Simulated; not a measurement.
# VSe2 (model structure) sheet: optical absorption

Aim: how much light one layer of VSe2 (model structure) absorbs, and at which energies. The cell was made here by substitution or stacking, whether or not such a phase is known.

Program: an electronic-structure code. Level of theory: DFT, PBE, plane-wave PAW, default files, scalar-relativistic, independent-particle optical response without local fields. Results are calculated unless marked as measured.

### 1. The structure

The cell holds 3 atoms: 2 Se and 1 V. Cell: a = 3.379 Å, b = 3.379 Å, c = 30.067 Å, α = 90.0°, β = 90.0°, γ = 120.0°. All Ta replaced by V in a single layer of TaSe2. Vacuum lies along c. The height across the vacuum is the one that the program set for its solve, not the one typed.

### 2. Relaxation

The structure was built or cut out here, so it is relaxed before any spectrum is computed.

This step: DFT, PBE, plane-wave PAW, default files, scalar-relativistic, relaxation.

The input, input.yaml:

```yaml
crystal:
  lattice:
    - [3.37887044, 0.0, 0.0]
    - [-1.68943522, 2.92618763, 0.0]
    - [0.0, 0.0, 19.25501811]
  atoms:
    - { symbol: Se, position: [0.0, 0.0, 0.58136971] }
    - { symbol: Se, position: [0.66666667, 0.33333333, 0.41863029] }
    - { symbol: V, position: [0.33333333, 0.66666667, 0.5], spin: 2.0 }
  periodic: [true, true, false]
magnetization:
  spin_polarized: true
kpoints:
  mp_grid: { grid: [9, 9, 1] }
scf:
  occupations: { method: fermi_dirac, width: 0.05 }
hamiltonian:
  xc: pbe
  pseudopotentials: { kind: paw }
output:
  forces: true
  stress: true
relax:
  f_tol: 0.02
  max_steps: 50
  cell: {}
```

Run with:

```
dft run input.yaml --threads 4 --pin off --max-ram 8192MiB --backend cpu --events-out ev --progress --plain --runs-dir out
```

Numbers of over 12 decimals in the logs are rounded to 6 here.

Log:

```text
Warning: crystal.periodic: the lattice vector that does not repeat stood 0.000° off the slab's normal, 19.255 Å along it as the deck builds it. The run solves the slab on a vector along the normal, 30.067 Å long, with every atom where it was (on the deck's vector they left 16.12 Å outside them, and the widest stretch free of ions among them is 1.57 Å). A fractional position that the run reports is one of the run's ce [...]
crystal.periodic: the lattice vector that does not repeat stood 0.000° off the slab's normal, 19.255 Å along it as the deck builds it. The run solves the slab on a vector along the normal, 30.067 Å long, with every atom where it was (on the deck's vector they left 16.12 Å outside them, and the widest stretch free of ions among them is 1.57 Å). A fractional position that the run reports is one of the run's cell, which [...]
Engine: dft, x86_64-unknown-linux-gnu
Pseudopotentials: kind: paw
Pseudopotential: Se, paw, valence charge 16, recommended cutoff 420 eV (normal), Se.paw
Pseudopotential: V, paw, valence charge 13, recommended cutoff 420 eV (normal), V.paw
Functional definition: PBE
  parameter kappa = 0.804
  parameter beta = 0.066725
  exchange = pbe_x(kappa = kappa, mu = beta*pi^2/3)
  correlation = pbe_c(beta = beta)
Crystal: 3 atoms, lattice volume = 297.280 Å³
Basis set: ecut = 420 eV, 5825 PW (Γ), exchange–correlation on 48×48×432 points (8 copies of the dense FFT grid, shifted against one another)
Bands: 29, of which v1, the nominal top of the filled ones, is band 23 counted from 1 (22 counted from 0)
Symmetry: 12 space group operations
Space group: P-3m1 (ITA 164), of the structure as read, at distance tolerance 6.7e-5 Å
Magnetic group: BNS 164.85 (UNI 1315), of the structure as read, at distance tolerance 6.7e-5 Å
k-points: 12 of 81
Non-local potential: Se, projectors of the file, l = 0: 2, l = 1: 2, l = 2: 3, l = 3: 1
Non-local potential: V, projectors of the file, l = 0: 3, l = 1: 2, l = 2: 3, l = 3: 1
PAW form: soft (Blöchl's): semilocal exchange-correlation on the pseudo side does not see the compensation charge
PAW one-centre angular grid: Se, 590 points (default); XC on 64 Gauss nodes
PAW one-centre angular grid: V, 590 points (default); XC on 64 Gauss nodes
Initial density: superposition of atomic densities (neutral atoms: chi_scale 0, normalization atom)
Starting moments: Σ|m| = 2 μB on 1 of 3 sites
Initial wavefunctions: pseudopotential atomic-orbital guess
Functional: x = pbe(κ = 0.804, μ = 0.219515), c = pbe(β = 0.066725)
SCF iter   1: F=—  HF=-13852.883915 eV  |F-HF|=—  |Δ(HF+E_count)|=         —  Δρ=1.72e-2 (↑1.72e-2 ↓9.34e-3)  dr2=1.40e0  dr2_m=2.64e-1  M=1.061 μB ∫|m|=1.804 μB  β_m=0.30  ethr=3.10e-3  ⟨swp⟩=14.2  Hψ=4539  notcnv=0
Mixer restart at iter 1: flushing history
preconditioner: auto → Resta (q_TF=auto, 1.992 Å⁻¹)  ε∞=2.0  [insulator: Δε(μ)=0.134 eV  Ē_g=8.807 eV  σ=0.050 eV  W_gap=0.59  n_scr=18 (ndim 8)  ℏωp=8.9 eV  f_vac=0.765  D(μ)=0.88/eV (n_scr^D=6)  ε∞_Penn≈2.0  vacuum switching on, ρ_ref=5.6e-3 e/Å³]
spin=Collinear: Resta preconditioning applied to the charge; magnetization (m = ρ↑ − ρ↓) channel mixes plain (no charge-response kernel on spin).
SCF iter   2: F=—  HF=-13852.365310 eV  |F-HF|=—  |Δ(HF+E_count)|=   5.19e-1  Δρ=7.53e-3 (↑6.75e-3 ↓7.53e-3)  dr2=4.01e-1  dr2_m=9.00e-2  M=1.107 μB ∫|m|=1.826 μB  β_m=0.39  ethr=3.10e-3  ⟨swp⟩=3.0  Hψ=1330  notcnv=0  defer=22
preconditioner: auto → LDOS  [metal: Δε(μ)=0.048 eV  Ē_g=8.503 eV  σ=0.050 eV  W_gap=0.24  n_scr=18 (ndim 8)  ℏωp=8.9 eV  f_vac=0.765  D(μ)=1.40/eV (n_scr^D=8)]
spin=Collinear: LDOS preconditioning applied to the charge; magnetization (m = ρ↑ − ρ↓) channel mixes plain (no charge-response kernel on spin).
SCF iter   3: F=—  HF=-13852.467874 eV  |F-HF|=—  |Δ(HF+E_count)|=   1.03e-1  Δρ=4.83e-3 (↑4.28e-3 ↓4.83e-3)  dr2=3.61e-2  dr2_m=4.47e-2  M=1.060 μB ∫|m|=1.760 μB  β_m=0.49  ethr=8.91e-4  ⟨swp⟩=3.7  Hψ=1322  notcnv=0  defer=22
SCF iter   4: F=—  HF=-13852.678004 eV  |F-HF|=—  |Δ(HF+E_count)|=         —  Δρ=8.80e-3 (↑8.80e-3 ↓8.04e-3)  dr2=8.02e-3  dr2_m=1.91e-1  M=0.770 μB ∫|m|=1.210 μB  β_m=0.49  ethr=8.03e-5  ⟨swp⟩=3.2  Hψ=1497  notcnv=0  defer=21
SCF iter   5: F=—  HF=-13852.668787 eV  |F-HF|=—  |Δ(HF+E_count)|=   9.22e-3  Δρ=4.74e-3 (↑4.74e-3 ↓3.53e-3)  dr2=5.71e-3  dr2_m=4.60e-2  M=0.762 μB ∫|m|=1.165 μB  β_m=0.69  ethr=1.78e-5  ⟨swp⟩=3.6  Hψ=1568  notcnv=0  defer=21
SCF iter   6: F=—  HF=-13852.663719 eV  |F-HF|=—  |Δ(HF+E_count)|=   5.07e-3  Δρ=1.13e-3 (↑7.21e-4 ↓1.13e-3)  dr2=9.00e-4  dr2_m=2.26e-3  M=0.744 μB ∫|m|=1.085 μB  β_m=0.75  ethr=1.27e-5  ⟨swp⟩=2.8  Hψ=1497  notcnv=0  defer=21
SCF iter   7: F=—  HF=-13852.665283 eV  |F-HF|=—  |Δ(HF+E_count)|=   1.56e-3  Δρ=3.36e-4 (↑1.62e-4 ↓3.36e-4)  dr2=2.03e-4  dr2_m=1.60e-4  M=0.730 μB ∫|m|=1.040 μB  β_m=0.74  ethr=2.00e-6  ⟨swp⟩=3.1  Hψ=1538  notcnv=0  defer=20
SCF iter   8: F=—  HF=-13852.665433 eV  |F-HF|=—  |Δ(HF+E_count)|=   1.50e-4  Δρ=6.84e-5 (↑4.50e-5 ↓6.84e-5)  dr2=5.11e-6  dr2_m=7.75e-6  M=0.723 μB ∫|m|=1.021 μB  β_m=0.80  ethr=4.51e-7  ⟨swp⟩=3.5  Hψ=1555  notcnv=0  defer=20
SCF iter   9: F=—  HF=-13852.665444 eV  |F-HF|=—  |Δ(HF+E_count)|=   1.06e-5  Δρ=1.85e-5 (↑1.06e-5 ↓1.85e-5)  dr2=3.56e-6  dr2_m=2.99e-7  M=0.721 μB ∫|m|=1.015 μB  β_m=0.84  ethr=1.14e-8  ⟨swp⟩=3.7  Hψ=1607  notcnv=0  defer=20
SCF iter  10: F=—  HF=-13852.665446 eV  |F-HF|=—  |Δ(HF+E_count)|=   2.17e-6  Δρ=7.57e-6 (↑7.57e-6 ↓4.08e-6)  dr2=2.79e-7  dr2_m=3.06e-8  M=0.721 μB ∫|m|=1.015 μB  β_m=0.81  ethr=7.91e-9  ⟨swp⟩=2.9  Hψ=1024  notcnv=0  defer=20
SCF iter  11: F=—  HF=-13852.665446 eV  |F-HF|=—  |Δ(HF+E_count)|=   5.59e-8  Δρ=1.77e-6 (↑1.00e-6 ↓1.77e-6)  dr2=3.41e-9  dr2_m=4.71e-9  M=0.721 μB ∫|m|=1.015 μB  β_m=0.81  ethr=6.20e-10  ⟨swp⟩=3.1  Hψ=1482  notcnv=0  defer=20
SCF iter  12: F=-13852.665446 eV  HF=-13852.665446 eV  |F-HF|=1.29e-9  |Δ(HF+E_count)|=   7.23e-9  Δρ=3.48e-7 (↑3.48e-7 ↓2.21e-7)  dr2=1.59e-10  dr2_m=1.95e-10  M=0.721 μB ∫|m|=1.015 μB  ethr=7.58e-12  ⟨swp⟩=2.5  Hψ=2589  notcnv=0
SCF 1 converged in 12 iterations: F = -13852.665446 eV  dr2 = 1.59e-10
  greatest PAW one-centre occupation: 1.000 electrons in one spin orbital (limit 2), on the Se atom at site 1 (counted from 0), in its partial waves of l = 2
relax step   1: F+E_penalty+E_count = -13852.66544584 eV  Δ(F+E_penalty+E_count) = +0.000e0 eV  max|allowed force component| = 4.448e-2 eV/Å  Δτ_max = 0.0000 Å  P = -0.844 N/m  Ω = 297.280 Å³  fix = [c, alpha, beta]  reactions: c -0.000 N/m  (12 SCF iters, dr2 threshold 1.00e-7 eV, accepted)
[...]
spin=Collinear: LDOS preconditioning applied to the charge; magnetization (m = ρ↑ − ρ↓) channel mixes plain (no charge-response kernel on spin).
SCF iter   2: F=—  HF=-13852.670062 eV  |F-HF|=—  |Δ(HF+E_count)|=   9.44e-5  Δρ=2.05e-4 (↑2.05e-4 ↓1.81e-4)  dr2=5.00e-5  dr2_m=9.40e-5  M=0.662 μB ∫|m|=0.910 μB  β_m=0.65  ethr=5.64e-7  ⟨swp⟩=3.2  Hψ=1291  notcnv=0
SCF iter   3: F=—  HF=-13852.670163 eV  |F-HF|=—  |Δ(HF+E_count)|=   1.00e-4  Δρ=1.51e-4 (↑1.51e-4 ↓1.08e-4)  dr2=1.65e-5  dr2_m=4.28e-5  M=0.659 μB ∫|m|=0.904 μB  β_m=0.82  ethr=1.11e-7  ⟨swp⟩=3.4  Hψ=1487  notcnv=0
SCF iter   4: F=—  HF=-13852.670180 eV  |F-HF|=—  |Δ(HF+E_count)|=   1.76e-5  Δρ=2.01e-5 (↑1.89e-5 ↓2.01e-5)  dr2=5.16e-6  dr2_m=6.11e-7  M=0.655 μB ∫|m|=0.896 μB  β_m=0.82  ethr=3.67e-8  ⟨swp⟩=3.9  Hψ=1628  notcnv=0
SCF iter   5: F=—  HF=-13852.670182 eV  |F-HF|=—  |Δ(HF+E_count)|=   2.08e-6  Δρ=1.05e-5 (↑1.05e-5 ↓7.54e-6)  dr2=8.96e-7  dr2_m=4.15e-8  M=0.654 μB ∫|m|=0.894 μB  β_m=0.68  ethr=1.15e-8  ⟨swp⟩=3.9  Hψ=1558  notcnv=0
SCF iter   6: F=—  HF=-13852.670183 eV  |F-HF|=—  |Δ(HF+E_count)|=   8.58e-7  Δρ=4.11e-6 (↑3.05e-6 ↓4.11e-6)  dr2=7.50e-8  dr2_m=9.10e-9  M=0.654 μB ∫|m|=0.894 μB  β_m=0.70  ethr=1.99e-9  ⟨swp⟩=2.8  Hψ=1306  notcnv=0
SCF iter   7: F=—  HF=-13852.670184 eV  |F-HF|=—  |Δ(HF+E_count)|=   7.55e-7  Δρ=1.58e-6 (↑1.10e-6 ↓1.58e-6)  dr2=8.23e-9  dr2_m=1.79e-9  M=0.654 μB ∫|m|=0.894 μB  β_m=0.67  ethr=1.67e-10  ⟨swp⟩=3.0  Hψ=1157  notcnv=0
SCF iter   8: F=-13852.670184 eV  HF=-13852.670184 eV  |F-HF|=1.39e-8  |Δ(HF+E_count)|=   1.57e-7  Δρ=3.13e-7 (↑3.13e-7 ↓2.58e-7)  dr2=1.03e-9  dr2_m=1.13e-11  M=0.654 μB ∫|m|=0.894 μB  ethr=1.83e-11  ⟨swp⟩=2.8  Hψ=2772  notcnv=0
SCF 3 converged in 8 iterations: F = -13852.670184 eV  dr2 = 1.03e-9
relax step   3: F+E_penalty+E_count = -13852.67018398 eV  Δ(F+E_penalty+E_count) = -1.944e-4 eV  max|allowed force component| = 6.199e-2 eV/Å  Δτ_max = 0.0046 Å  P = +0.114 N/m  Ω = 291.401 Å³  energy of the carried Pulay correction = +1.935e-4 eV  fix = [c, alpha, beta]  reactions: c +0.000 N/m  (8 SCF iters, dr2 threshold 1.12e-7 eV, accepted)
[...]
relax step   4: F+E_penalty+E_count = -13852.67050000 eV  Δ(F+E_penalty+E_count) = -3.160e-4 eV  max|allowed force component| = 3.357e-3 eV/Å  Δτ_max = 0.0057 Å  P = +0.007 N/m  Ω = 291.185 Å³  energy of the carried Pulay correction = +2.007e-4 eV  fix = [c, alpha, beta]  reactions: c +0.000 N/m  (6 SCF iters, dr2 threshold 2.40e-7 eV, accepted)
Initial wavefunctions: pseudopotential atomic-orbital guess (no wavefunctions were taken with the density)
iter 1 solved again at ethr=2.96e-7 eV; its pass at ethr=3.10e-3 eV (dr2=1.33e-4 eV) is discarded
SCF iter   1: F=—  HF=-13852.670298 eV  |F-HF|=—  |Δ(HF+E_count)|=         —  Δρ=6.16e-6 (↑6.16e-6 ↓5.63e-6)  dr2=1.91e-7  dr2_m=7.29e-9  M=0.651 μB ∫|m|=0.891 μB  β_m=0.65  ethr=2.96e-7  ⟨swp⟩=6.1  Hψ=6686  notcnv=0
preconditioner: auto → LDOS  [metal: Δε(μ)=0.092 eV  Ē_g=8.203 eV  σ=0.050 eV  W_gap=0.37  n_scr=14 (ndim 8)  ℏωp=9.0 eV  f_vac=0.771  D(μ)=1.32/eV (n_scr^D=8)]
spin=Collinear: LDOS preconditioning applied to the charge; magnetization (m = ρ↑ − ρ↓) channel mixes plain (no charge-response kernel on spin).
SCF iter   2: F=—  HF=-13852.670294 eV  |F-HF|=—  |Δ(HF+E_count)|=   3.70e-6  Δρ=4.01e-6 (↑4.01e-6 ↓2.33e-6)  dr2=5.57e-8  dr2_m=5.51e-9  M=0.651 μB ∫|m|=0.891 μB  β_m=0.49  ethr=4.24e-10  ⟨swp⟩=4.0  Hψ=1724  notcnv=0
SCF iter   3: F=—  HF=-13852.670294 eV  |F-HF|=—  |Δ(HF+E_count)|=   1.54e-8  Δρ=1.72e-6 (↑1.72e-6 ↓1.20e-6)  dr2=9.99e-9  dr2_m=1.26e-9  M=0.651 μB ∫|m|=0.891 μB  β_m=0.56  ethr=1.24e-10  ⟨swp⟩=3.8  Hψ=1495  notcnv=0
SCF iter   4: F=—  HF=-13852.670294 eV  |F-HF|=—  |Δ(HF+E_count)|=   5.38e-8  Δρ=4.54e-7 (↑4.54e-7 ↓3.49e-7)  dr2=3.03e-10  dr2_m=2.19e-10  M=0.651 μB ∫|m|=0.891 μB  β_m=0.63  ethr=2.22e-11  ⟨swp⟩=2.6  Hψ=1257  notcnv=0
SCF iter   5: F=—  HF=-13852.670294 eV  |F-HF|=—  |Δ(HF+E_count)|=   1.53e-8  Δρ=2.52e-7 (↑2.52e-7 ↓2.29e-7)  dr2=5.85e-11  dr2_m=1.23e-10  M=0.651 μB ∫|m|=0.891 μB  β_m=0.81  ethr=1.00e-12  ⟨swp⟩=3.8  Hψ=1624  notcnv=0
SCF iter   6: F=—  HF=-13852.670294 eV  |F-HF|=—  |Δ(HF+E_count)|=   4.54e-9  Δρ=8.16e-8 (↑8.16e-8 ↓6.90e-8)  dr2=3.57e-11  dr2_m=8.51e-12  M=0.651 μB ∫|m|=0.891 μB  β_m=0.86  ethr=1.00e-12  ⟨swp⟩=2.3  Hψ=933  notcnv=0
SCF iter   7: F=—  HF=-13852.670294 eV  |F-HF|=—  |Δ(HF+E_count)|=  9.57e-10  Δρ=3.86e-8 (↑2.85e-8 ↓3.86e-8)  dr2=2.00e-12  dr2_m=2.51e-12  M=0.651 μB ∫|m|=0.891 μB  β_m=0.88  ethr=1.00e-12  ⟨swp⟩=2.1  Hψ=848  notcnv=0
SCF iter   8: F=-13852.670294 eV  HF=-13852.670294 eV  |F-HF|=1.27e-11  |Δ(HF+E_count)|=  3.26e-10  Δρ=6.50e-9 (↑6.50e-9 ↓4.90e-9)  dr2=1.07e-13  dr2_m=3.91e-14  M=0.651 μB ∫|m|=0.891 μB  ethr=1.00e-12  ⟨swp⟩=6.8  Hψ=3539  notcnv=0
SCF 5 converged in 8 iterations: F = -13852.670294 eV  dr2 = 1.07e-13
relax step   5: F+E_penalty+E_count = -13852.67029427 eV  Δ(F+E_penalty+E_count) = +2.057e-4 eV  max|allowed force component| = 3.206e-3 eV/Å  Δτ_max = 0.0000 Å  P = +0.007 N/m  Ω = 291.185 Å³  fix = [c, alpha, beta]  reactions: c +0.000 N/m  stress off target by 7.40e-3 N/m on what of the cell is left free  SCF on the basis re-selected at this cell (its energy is not comparable with the rows above)  (8 SCF iters)
basis re-selected at this cell: Δ(F+E_penalty+E_count) = +2.057e-4 eV, ΔP = +0.001 N/m vs the last step (what re-selecting the basis moved, of the pressure what is left beyond the Pulay correction that the steps carried, after the strain that the cell walked since its last selection, with what the two solves' SCF thresholds leave and, on support functions, any second-order correction that the steps lacked; it is no m [...]
SCF converged after 8 iterations
Magnetization: 0.6506 μB (22.8253 up, 22.1747 down)
Absolute magnetization: 0.8867 μB (∫|ρ↑−ρ↓|, with the PAW one-centre terms)
Spin contamination: 0.0262 ħ² per cell (⟨S²⟩ above its minimum at these occupations)
Per-site moments (μB) at R_I (Å): [(-0.039394, 1.028106), (-0.039394, 1.028106), (0.637979, 1.028106)]
Free energy (F): -13852.670294 eV
Harris-Foulkes:  -13852.670294 eV  (|F-HF|=1.27e-11)
Internal energy: -13852.659197 eV  (E = F + TS)
E sigma→0 (E₀):  -13852.664746 eV
Entropy (-TS):   -0.011097 eV (-3.699 meV/atom)
Fermi energy:    -4.941671 eV
--- Per-component energies (eV) ---
  E_band       = -1626.991816
  E_kinetic    = 572.279001
  E_local      = -117172.990047  (includes V_loc(G=0)·N_el)
  E_nonlocal   = -1236.897771
  E_hartree    = 58165.940206
  E_xc         = -338.826312
  E_vxc        = -361.633215  (∫ρ·V_xc dr)
  E_paw        = -4935.203534  (= ΣΔE_a)
  E_vpaw       = 240.370719  (= ΣTr[D̂ρ^β])
  E_aug_tail   = -0.000885  (compensation charges beyond the density's cutoff)
  E_ewald      = 51093.040144
  E_smearing   = -0.011097  (= −TS)
  E_closure    = -0.000000  (closes the sum)
  Σ components = -13852.670294   (vs F -13852.670294, Δ=0.00e0)
--- Forces (eV/Å), atoms counted from 1 ---
  atom   1  Se    -0.00000000     0.00000000    -0.00320616
  atom   2  Se     0.00000000    -0.00000000     0.00320616
  atom   3  V      0.00000000    -0.00000000     0.00000000
  max |Σ_I F_I| component: 4.63e-18 eV/Å
--- 2D stress c σ (N/m, compression-positive) ---
        0.007400      -0.000000      -0.000000
       -0.000000       0.007400      -0.000000
       -0.000000      -0.000000       0.000000
  P = ½ c Tr σ = 0.0074 N/m
--- Relaxed structure (4 steps of the walk, 4 accepted, 1 SCFs on fresh bases) ---
  F+E_penalty+E_count = -13852.67029427 eV   max|allowed force component| = 3.206e-3 eV/Å   (the final SCF, on the basis selected at the relaxed cell)
  cell:  # Å, volume = 291.1850 Å³
    - [3.344055, 0.0, 0]
    - [-1.672028, 2.896037, 0]
    - [0, 0, 30.067101]
  atoms:
    - { symbol: Se, position: [0, 1.191020390804201e-19, 0.372623] }
    - { symbol: Se, position: [0.666667, 0.333333, 0.267778] }
    - { symbol: V, position: [0.333333, 0.666667, 0.320201] }
```

It took 11 s on 4 threads of Intel Xeon 6975P-C (Granite Rapids), shared host; peak memory 0.81 GiB; 39 s of CPU time.

With the open boundary the program solves in a cell lengthened to 30.1 Å along the normal; volumes below are of that cell.

Step by step:

| step | energy less that of the first step (eV) | largest force component (eV/Å) | volume (Å³) |
| --- | --- | --- | --- |
| 1 | 0.0000 | 0.0445 | 297.28 |
| 2 | -0.0045 | 0.0343 | 292.94 |
| 3 | -0.0047 | 0.0620 | 291.40 |
| 4 | -0.0051 | 0.0034 | 291.19 |
| 5* | -0.0048 | 0.0032 | 291.19 |

Relaxation steps marked * repeat the geometry before them on a plane-wave basis chosen anew for their cell, so energy and pressure can jump there.

Forces are held to the 12 operations that the run works with; a distortion that breaks them can't arise in this run.

```
cell as run  before  after  change
      a (Å)   3.379  3.344  -1.0 %
      b (Å)   3.379  3.344  -1.0 %
```

Final coordinates:

```xyz
3
Lattice="3.3441 0.0000 0.0000 -1.6720 2.8960 0.0000 0.0000 0.0000 30.0671" Properties=species:S:1:pos:R:3
Se    0.0000    0.0000   11.2037
Se    1.6720    0.9653    8.0513
V     0.0000    1.9307    9.6275
```

The relaxation ends with a largest force component of 0.0032 eV/Å.

(Part 1 of 2 ends here.)

[Logs are printed without paths, hosts, clocks, repeated set-up lines and the standing remarks that a program may print on its own settings, such as how far it seeks lower states.]

[Hosts, paths, dates, database ids (printed as entryN), source tags and the programs' standing remarks are cut or masked in the printed files.]
